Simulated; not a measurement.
# Tc of Nb (Im-3m) from its phonons, part 2 of 2

Each step names its level of theory.

So far, log mean phonon energy ħω_log (meV): step 2 (electron–phonon run: PseudoDojo files) 12.7.

**3. Resistivity: finite displacements**

Finite displacements in a supercell are the other road to force constants and couplings; here with the base functional.

This step: DFT PBE, scalar-relativistic, plane waves, PAW.

File input.yaml:

```yaml
crystal:
  lattice:
    - [-1.6545348056, 1.6545348056, 1.6545348056]
    - [1.6545348056, -1.6545348056, 1.6545348056]
    - [1.6545348056, 1.6545348056, -1.6545348056]
  atoms:
    - { symbol: Nb, position: [0.0, 0.0, 0.0] }
kpoints:
  mp_grid: { grid: [9, 9, 9] }
hamiltonian:
  xc: pbe
scf:
  occupations: { method: methfessel_paxton, width: 0.2 }
output:
  eigenvalues: true
phonons:
  method: fd
  supercell: [3, 3, 3]
  temperatures: { t_max: 1000, t_step: 50 }
  qpath:
    path:
      - [[0.0, 0.0, 0.0], [0.5, -0.5, 0.5], [0.0, 0.0, 0.5], [0.0, 0.0, 0.0], [0.25, 0.25, 0.25], [0.5, -0.5, 0.5]]
      - [[0.25, 0.25, 0.25], [0.0, 0.0, 0.5]]
    npoints: 10
  electrical_resistivity:
    mesh: [16, 16, 16]
    temperatures: [20.0, 50.0, 80.0, 100.0, 150.0, 200.0, 273.0, 300.0, 400.0, 500.0, 600.0, 800.0]
  superconductivity: { mesh: [16, 16, 16], eliashberg_equations: false }
```

Launch:

```
$ dft run input.yaml --threads 4 --pin off --max-ram 10240MiB --backend cpu --events-out ev --progress --plain --runs-dir out
```

Numbers of over 12 decimals in the logs are rounded to 6 here.

Output:

```text
[...]
Crystal: 27 atoms, lattice volume = 489.161 Å³
Basis set: ecut = 420 eV, 9597 PW (Γ), exchange–correlation on 120×120×120 points (8 copies of the dense FFT grid, shifted against one another)
Bands: 297, of which v1, the nominal top of the filled ones, is band 176 counted from 1 (175 counted from 0)
Symmetry: 1296 space group operations
k-points: 4 of 27
[...]
SCF iter   1: F=—  HF=-122911.930771 eV  |F-HF|=—  |Δ(HF+E_count)|=         —  Δρ=1.61e-8  dr2=1.22e-12  ethr=1.00e-12  ⟨swp⟩=3.0  Hψ=2724  notcnv=0
[...]
SCF iter   2: F=-122911.930771 eV  HF=-122911.930771 eV  |F-HF|=5.82e-11  |Δ(HF+E_count)|=  1.46e-11  S|Δr|=    0.00e0  Δρ=9.23e-9  dr2=4.12e-13  ethr=1.00e-12  ⟨swp⟩=3.5  Hψ=1951  notcnv=0
SCF 1 converged in 2 iterations: F = -122911.930771 eV  dr2 = 4.12e-13
[...]
Symmetry: 8 space group operations
k-points: 6 of 27 (time reversal used)
iter 1 solved again at ethr=2.94e-8 eV; its pass at ethr=3.10e-3 eV (dr2=1.03e-4 eV) is discarded
[...]
SCF iter   7: F=-122911.930746 eV  HF=-122911.930746 eV  |F-HF|=2.91e-11  |Δ(HF+E_count)|=  2.91e-11  S|Δr|=    0.00e0  Δρ=9.56e-9  dr2=6.32e-13  ethr=1.00e-12  ⟨swp⟩=4.0  Hψ=4946  notcnv=0
SCF 2 converged in 7 iterations: F = -122911.930746 eV  dr2 = 6.32e-13
[...]
Crystal: 1 atoms, lattice volume = 18.117 Å³
Basis set: ecut = 420 eV, 369 PW (Γ), exchange–correlation on 40×40×40 points (8 copies of the dense FFT grid, shifted against one another)
Bands: 11, of which v1, the nominal top of the filled ones, is band 7 counted from 1 (6 counted from 0)
Symmetry: 48 space group operations
k-points: 35 of 729
[...]
SCF iter   1: F=—  HF=-4552.293952 eV  |F-HF|=—  |Δ(HF+E_count)|=         —  Δρ=3.73e-3  dr2=1.74e-3  ethr=1.77e-3  ⟨swp⟩=4.9  Hψ=2064  notcnv=0
[...]
SCF iter   6: F=-4552.293732 eV  HF=-4552.293732 eV  |F-HF|=1.73e-11  |Δ(HF+E_count)|=  4.54e-10  S|Δr|=    0.00e0  Δρ=8.58e-7  dr2=2.87e-11  ethr=1.00e-12  ⟨swp⟩=3.0  Hψ=915  notcnv=0
SCF 3 converged in 6 iterations: F = -4552.293732 eV  dr2 = 2.87e-11
[...]
NSCF: frozen V_eff on 35 k-points
[...]
SCF converged after 2 iterations
[...]
Free energy (F): -122911.930771 eV
[...]
Internal energy: -122911.887170 eV  (E = F + TS)
E sigma→0 (E₀):  -122911.919870 eV
Entropy (-TS):   -0.043601 eV (-1.615 meV/atom)
Fermi energy:    17.657675 eV
[...]
--- Band table (eV) ---
  k-point 0: bands = [... 172 lower, 18.0682, 18.0682, 18.0682, 18.0682, 18.0682, 18.0682, 18.0682, 18.0682, ... 117 higher]
  k-point 1: bands = [... 172 lower, 17.6415, 17.6415, 17.6415, 17.6415, 17.7302, 17.9320, 18.1788, 18.1788, ... 117 higher]
  k-point 2: bands = [... 172 lower, 17.4505, 17.4668, 17.4668, 17.4668, 17.6527, 17.6527, 17.6527, 18.0164, ... 117 higher]
  k-point 3: bands = [... 172 lower, 17.5069, 17.5924, 17.5924, 17.5924, 17.5924, 17.9722, 17.9722, 18.0213, ... 117 higher]
--- Phonons: 1 displaced member + reference (amplitude 0.0025 Å, Σ member SCF iterations 7) ---
  symmetry images taken by strict's conditions (phonons.symmetry_images: auto; settled by the scattering of the electrons by the phonons, which is asked for)
  ASR residual: 8.771e-5 → 0.000e0 eV/Å²; symmetrization residual: 1.221e-15 eV/Å²
  largest component of a force at the reference: 1.0e-28 eV/Å
  ASR residual per site (eV/Å²): 8.77e-5
  Γ frequencies (cm⁻¹): 0.00 0.00 0.00
[...]
--- Electrical resistivity: potentials and phonons of a 3×3×3 supercell ---
[...]
at the Fermi level of each mesh (of a tensor a third of its trace):
[...]
16×16×16                     0.7491              9.0621    1.4577    1.3466          11.903
          8×8×8                     0.6324              8.3972    1.2389    1.1559          11.329
          4×4×4                     0.5194              5.3418    0.8043    1.0418          15.547
  resistivity on the deck's mesh, µΩ·cm:
[...]
20.00     7.8323e-2              no     7.8323e-2     7.8323e-2     7.8323e-2       1.4465e-1         9.2182e-2
     50.00      1.2047e0              no      1.2047e0      1.2047e0      1.2047e0        1.4771e0          1.2514e0
     80.00      3.3240e0             yes      3.3240e0      3.3240e0      3.3240e0        3.6278e0          3.4273e0
    100.00      4.8426e0             yes      4.8426e0      4.8426e0      4.8426e0        5.1332e0          4.9955e0
    150.00      8.5207e0             yes      8.5207e0      8.5207e0      8.5207e0        8.8162e0          8.8021e0
    200.00      1.2022e1             yes      1.2022e1      1.2022e1      1.2022e1        1.2378e1          1.2427e1
    273.00      1.6978e1             yes      1.6978e1      1.6978e1      1.6978e1        1.7476e1          1.7557e1
    300.00      1.8788e1             yes      1.8788e1      1.8788e1      1.8788e1        1.9350e1          1.9429e1
    400.00      2.5431e1             yes      2.5431e1      2.5431e1      2.5431e1        2.6279e1          2.6302e1
    500.00      3.2013e1              no      3.2013e1      3.2013e1      3.2013e1        3.3219e1          3.3109e1
    600.00      3.8531e1              no      3.8531e1      3.8531e1      3.8531e1        4.0175e1          3.9849e1
    800.00      5.1328e1              no      5.1328e1      5.1328e1      5.1328e1        5.4108e1          5.3083e1
[...]
vibrations of 27 cells: unjudged by the run; compare a larger repeat
[...]
--- Superconductivity: potentials and phonons of a 3×3×3 supercell ---
[...]
mesh         λ    ħω_log (meV)  μ* declared at (meV)
       16×16×16    1.4577          11.903               15.264
          8×8×8    1.2389          11.329               15.030
          4×4×4    0.8043          15.547               16.686
  λ by the species' shares of the modes' patterns: Nb 1.4577
[...]
0.08     16.246        18.497             -             -             -             -              -
      0.10     15.318        17.239             -             -             -             -              -
      0.12     14.390        16.034             -             -             -             -              -
      0.13     13.927        15.448             -             -             -             -              -
      0.14     13.465        14.873             -             -             -             -              -
      0.16     12.544        13.751             -             -             -             -              -
      0.20     10.724        11.609             -             -             -             -              -
[...]
vibrations of 27 cells: unjudged by the run; compare a larger repeat
[...]
```

Elapsed: 61 s, on 4 threads of Intel Xeon Platinum 8488C (Sapphire Rapids), shared host; peak memory 3.1 GiB.

This step gave:

- volume per atom: 18.12 Å³
- zero point energy: 0.02748 eV/cell
- highest frequency, solved or plainly interpolated: 207.4 cm⁻¹
- Debye temperature (second moment): 281 K
- resistivity at 300 K: 18.79 μΩ cm
- coupling constant λ: 1.458
- density of states at the Fermi level: 0.7491 states/eV a spin and cell
- log mean phonon energy ħω_log: 11.9 meV
- transport coupling constant λ_tr: 1.347, 1.347, 1.347 (xx, yy, zz)
- Drude plasma energy: 9.062, 9.062, 9.062 eV (xx, yy, zz)
- resistivity times mean free path: 3.986, 3.986, 3.986 × 10⁻¹⁶ Ω m² (xx, yy, zz)
- second-moment phonon energy ħω₂: 15.26 meV
- coupling λ by branch: 0.734, 0.408, 0.316 (branches by rank of frequency)

Transition temperatures:

```csv
μ*,McMillan Tc (K),Allen–Dynes Tc (K)
0.08,16.2,18.5
0.1,15.3,17.2
0.12,14.4,16
0.13,13.9,15.4
0.14,13.5,14.9
0.16,12.5,13.8
0.2,10.7,11.6
```

**4. Coupling and resistivity: r2SCAN at its own relaxed cell**

The functional sets the lattice constant, the bands and the force constants.

This step: DFT r2SCAN, scalar-relativistic, plane waves, PAW.

input.yaml: that of step 3 with these lines changed.

```diff
@@ -2,5 +2,5 @@
   lattice:
-    - [-1.6545348056, 1.6545348056, 1.6545348056]
-    - [1.6545348056, -1.6545348056, 1.6545348056]
-    - [1.6545348056, 1.6545348056, -1.6545348056]
+    - [-1.6501467309, 1.6501467309, 1.6501467309]
+    - [1.6501467309, -1.6501467309, 1.6501467309]
+    - [1.6501467309, 1.6501467309, -1.6501467309]
   atoms:
@@ -10,3 +10,3 @@
 hamiltonian:
-  xc: pbe
+  xc: r2scan
 scf:
@@ -16,4 +16,4 @@
 phonons:
-  method: fd
-  supercell: [3, 3, 3]
+  method: dfpt
+  qmesh: [3, 3, 3]
   temperatures: { t_max: 1000, t_step: 50 }
```

Output:

```text
[...]
Crystal: 1 atoms, lattice volume = 17.973 Å³
Basis set: ecut = 500 eV, 459 PW (Γ), exchange–correlation on 120×120×120 points (125 copies of the dense FFT grid, shifted against one another)
Bands: 11, of which v1, the nominal top of the filled ones, is band 7 counted from 1 (6 counted from 0)
Symmetry: 48 space group operations
k-points: 75 of 729 (irreducible under 8 space group operations, time reversal used)
[...]
SCF iter   1: F=—  HF=-4563.641847 eV  |F-HF|=—  |Δ(HF+E_count)|=         —  Δρ=1.04e-2  dr2=1.50e-2  dr2_τ=9.61e-3  ethr=1.77e-3  ⟨swp⟩=5.0  Hψ=4820  notcnv=0
[...]
SCF iter   8: F=-4563.639657 eV  HF=-4563.639657 eV  |F-HF|=9.09e-13  |Δ(HF+E_count)|=  1.82e-12  S|Δr|=    0.00e0  Δρ=3.15e-8  dr2=8.14e-14  dr2_τ=1.36e-14  ethr=1.00e-12  ⟨swp⟩=5.5  Hψ=2959  notcnv=0
SCF 1 converged in 8 iterations: F = -4563.639657 eV  dr2 = 8.14e-14
[...]
DFPT response loops at Γ: preconditioner auto → Kerker (q_TF=auto, 2.585 Å⁻¹) (partly filled bands, converged f_vac=0.000); β = 1.00, the filter's whole step (`scf.mixing.beta` (0.50) is not read by the response loops under this deck's `scf.mixing.preconditioner`; to damp them name `kerker` or `kerker_dos`, under which they read `scf.mixing.beta`, and type it under 1.00, their step now; both keys bind the ground state too); Broyden in place of MSR1
[...]
k-points: 35 of 729
SCF iter   1: F=—  HF=-4563.641857 eV  |F-HF|=—  |Δ(HF+E_count)|=         —  Δρ=1.04e-2  dr2=1.51e-2  dr2_τ=9.60e-3  ethr=1.77e-3  ⟨swp⟩=5.0  Hψ=2237  notcnv=0
[...]
SCF iter   8: F=-4563.639657 eV  HF=-4563.639657 eV  |F-HF|=1.82e-12  |Δ(HF+E_count)|=  9.09e-13  S|Δr|=    0.00e0  Δρ=3.17e-8  dr2=8.97e-14  dr2_τ=9.82e-15  ethr=1.00e-12  ⟨swp⟩=2.0  Hψ=749  notcnv=0
SCF 2 converged in 8 iterations: F = -4563.639657 eV  dr2 = 8.97e-14
[...]
SCF converged after 8 iterations
[...]
Free energy (F): -4563.639657 eV
[...]
Internal energy: -4563.637743 eV  (E = F + TS)
E sigma→0 (E₀):  -4563.639179 eV
Entropy (-TS):   -0.001915 eV (-1.915 meV/atom)
Fermi energy:    17.773318 eV
[...]
--- Band table (eV; the first three rows and the last of 75) ---
  k-point 0: bands = [... 3 lower, -12.8942, 11.5103, 18.2233, 18.2233, 18.2233, 21.3487, 21.3487, 32.5379]
  k-point 1: bands = [... 3 lower, -12.8958, 12.0308, 17.9038, 18.1145, 18.7282, 20.9272, 21.3516, 32.9236]
  k-point 2: bands = [... 3 lower, -12.9000, 13.2623, 17.1945, 17.7195, 20.1616, 20.7135, 21.4456, 32.9958]
  k-point 74: bands = [... 3 lower, -13.8519, 14.0206, 14.1008, 22.7804, 22.7804, 23.4150, 26.6664, 28.4828]
--- Phonons (Γ-DFPT): 1 representative perturbation + reference, on 75 of 729 k-points (Σ response iterations 8) ---
  k mesh reduced under 8 symmetry operations, with k and −k counted as one. Each operation leaves every solved perturbation unchanged. A smaller set is not considered because the functional reads the kinetic-energy density
  ASR residual: 1.845e-4 → 0.000e0 eV/Å²; symmetrization residual: 1.355e-19 eV/Å²
  ASR residual per site (eV/Å²): 1.84e-4
  Γ frequencies (cm⁻¹): 0.00 0.00 0.00
--- Phonons (arbitrary-q DFPT): 4 irreducible q on the 3×3×3 mesh ---
[...]
interpolated dispersion: 62 rows × 3 modes
[...]
--- Electrical resistivity: potentials and phonons of a 3×3×3 supercell ---
[...]
at the Fermi level of each mesh (of a tensor a third of its trace):
[...]
16×16×16                     0.7022              9.3461    1.6114    1.5032          12.003
          8×8×8                     0.6091              8.6511    1.4134    1.3267          11.474
          4×4×4                     0.4710              5.4489    0.8657    1.1170          15.418
  resistivity on the deck's mesh, µΩ·cm:
[...]
20.00     8.1269e-2              no     8.1269e-2     8.1269e-2     8.1269e-2       1.5357e-1         9.3599e-2
     50.00      1.2849e0              no      1.2849e0      1.2849e0      1.2849e0        1.5789e0          1.3195e0
     80.00      3.5100e0              no      3.5100e0      3.5100e0      3.5100e0        3.8354e0          3.5783e0
    100.00      5.0990e0              no      5.0990e0      5.0990e0      5.0990e0        5.4123e0          5.2022e0
    150.00      8.9524e0              no      8.9524e0      8.9524e0      8.9524e0        9.2770e0          9.1507e0
    200.00      1.2634e1              no      1.2634e1      1.2634e1      1.2634e1        1.3027e1          1.2925e1
    273.00      1.7870e1              no      1.7870e1      1.7870e1      1.7870e1        1.8414e1          1.8290e1
    300.00      1.9787e1              no      1.9787e1      1.9787e1      1.9787e1        2.0398e1          2.0255e1
    400.00      2.6856e1              no      2.6856e1      2.6856e1      2.6856e1        2.7753e1          2.7495e1
    500.00      3.3892e1              no      3.3892e1      3.3892e1      3.3892e1        3.5136e1          3.4700e1
    600.00      4.0896e1              no      4.0896e1      4.0896e1      4.0896e1        4.2548e1          4.1871e1
    800.00      5.4739e1              no      5.4739e1      5.4739e1      5.4739e1        5.7432e1          5.6039e1
[...]
vibrations of 27 cells: unjudged by the run; compare a larger repeat
[...]
--- Superconductivity: potentials and phonons of a 3×3×3 supercell ---
[...]
mesh         λ    ħω_log (meV)  μ* declared at (meV)
       16×16×16    1.6114          12.003               15.218
          8×8×8    1.4134          11.474               15.003
          4×4×4    0.8657          15.418               16.598
  λ by the species' shares of the modes' patterns: Nb 1.6114
[...]
0.08     17.869        20.718             -             -             -             -              -
      0.10     16.947        19.397             -             -             -             -              -
      0.12     16.023        18.135             -             -             -             -              -
      0.13     15.560        17.523             -             -             -             -              -
      0.14     15.098        16.922             -             -             -             -              -
      0.16     14.174        15.751             -             -             -             -              -
      0.20     12.337        13.516             -             -             -             -              -
[...]
vibrations of 27 cells: unjudged by the run; compare a larger repeat
[...]
```

Run time: 86 s. Hardware: 4 threads; peak memory 2.8 GiB; 5.4 min of CPU time.

Numbers from this step:

```
volume per atom                                   : 17.97 Å³
zero point energy                                 : 0.02737 eV/cell
highest frequency, solved or plainly interpolated : 209 cm⁻¹
Debye temperature (second moment)                 : 280 K
resistivity at 300 K                              : 19.79 μΩ cm
coupling constant λ                               : 1.611
density of states at the Fermi level              : 0.7022 states/eV a spin and cell
log mean phonon energy ħω_log                     : 12 meV
transport coupling constant λ_tr                  : 1.503, 1.503, 1.503 (xx, yy, zz)
Drude plasma energy                               : 9.346, 9.346, 9.346 eV (xx, yy, zz)
resistivity times mean free path                  : 3.955, 3.955, 3.955 × 10⁻¹⁶ Ω m² (xx, yy, zz)
second-moment phonon energy ħω₂                   : 15.22 meV
coupling λ by branch                              : 0.834, 0.435, 0.342 (branches by rank of frequency)
```

Transition temperatures:

```csv
μ*,McMillan Tc (K),Allen–Dynes Tc (K)
0.08,17.9,20.7
0.1,16.9,19.4
0.12,16,18.1
0.13,15.6,17.5
0.14,15.1,16.9
0.16,14.2,15.8
0.2,12.3,13.5
```

Eliashberg function α²F against phonon energy; read off at these points:

```csv
phonon energy (meV),α²F,α²F tr
1.0,2.5e-4,1.5e-5
2.0,0.00674,0.00115
3.0,0.0388,0.0147
4.0,0.165,0.103
5.0,0.171,0.125
6.0,0.214,0.173
7.0,0.252,0.225
8.0,0.255,0.233
9.0,0.279,0.259
10.0,0.289,0.267
11.0,0.296,0.269
12.0,0.324,0.292
13.0,0.369,0.335
14.0,0.552,0.576
15.0,0.819,0.917
16.0,1.13,1.27
16.9,1.19,1.21
17.0,1.12,1.12
18.0,0.701,0.743
19.0,0.550,0.549
20.0,0.450,0.422
21.0,0.511,0.475
22.0,0.803,0.747
22.7,1.09,0.944
23.0,0.987,0.848
23.3,1.13,1.06
24.0,0.642,0.646
25.0,0.117,0.116
26.0,0.103,0.0932
27.0,0.0276,0.0254
```

Twice the integral of α²F/ω over this curve gives λ = 1.6, half of it from below 14.9 meV. The most distinct maxima of the Eliashberg function α²F (α²F) lie at 16.9 and 23.3 meV, the highest at 16.9 meV.

**5. What came out**

```yaml
meshes: q 3×3×3, k 9×9×9, scattering 16×16×16
coupling_constant_lambda: 1.61
log_mean_phonon_energy_omega_log: 12 meV
allen_dynes_tc_at_mu_star_0p1: 19.4 K
allen_dynes_tc_at_mu_star_0p13: 17.5 K
```

What this shows: In the last run (r2SCAN, q 3×3×3, k 9×9×9, scattering 16×16×16), with λ = 1.6 and ħω_log = 12 meV, Tc at μ* = 0.13 is 16 K by McMillan's formula and 18 K by Allen and Dynes's. Raising μ* from 0.10 to 0.16 lowers the Allen–Dynes value from 19 to 16 K. By the run's own test λ is not converged in the fine mesh: it moves by 12 % between the two finest, and by up to 16 % in the other runs. The run's transport test calls it not converged in the mesh; ρ(300 K) moves by 3 % in the component that moves most. λ of these runs moves by 12 to 16 % between their two finest meshes, and Tc by more, so small gaps between the runs or to the measured value rank nothing. These meshes are coarse. Over the runs, λ takes the values 1.39, 1.46 and 1.61, in the order shown. μ* is a typed number, phonons are harmonic, and spin fluctuations are left out; at μ* = 0.13 McMillan's formula turns 1 % in λ into about 0.96 % in Tc.

Calculation against experiment:

| quantity | measured | Allen–Dynes, PBE, q 3×3×3, fine 16×16×16, PseudoDojo files | Allen–Dynes, PBE, q 3×3×3, fine 16×16×16, displacements | Allen–Dynes, r2SCAN, q 3×3×3, fine 16×16×16 |
| --- | --- | --- | --- | --- |
| superconducting transition temperature (μ* = 0.13) (kelvin) | 9.25 | 15.40 (+66.5 %) | 15.40 (+66.5 %) | 17.50 (+89.2 %) |

Measured values from arxiv:cond-mat/0410302 (2005).

**Verdict.** For the superconducting transition temperature, of the levels listed nearest comes Allen–Dynes, PBE, q 3×3×3, fine 16×16×16, PseudoDojo files (+66.5 %, a clear miss) and farthest Allen–Dynes, r2SCAN, q 3×3×3, fine 16×16×16 (+89.2 %, a clear miss). Limits of convergence are named above.

[Logs are printed without paths, hosts, clocks, repeated set-up lines and the standing remarks that a program may print on its own settings, such as how far it seeks lower states.]

[Hosts, paths, dates, database ids (printed as entryN), source tags and the programs' standing remarks are cut or masked in the printed files.]
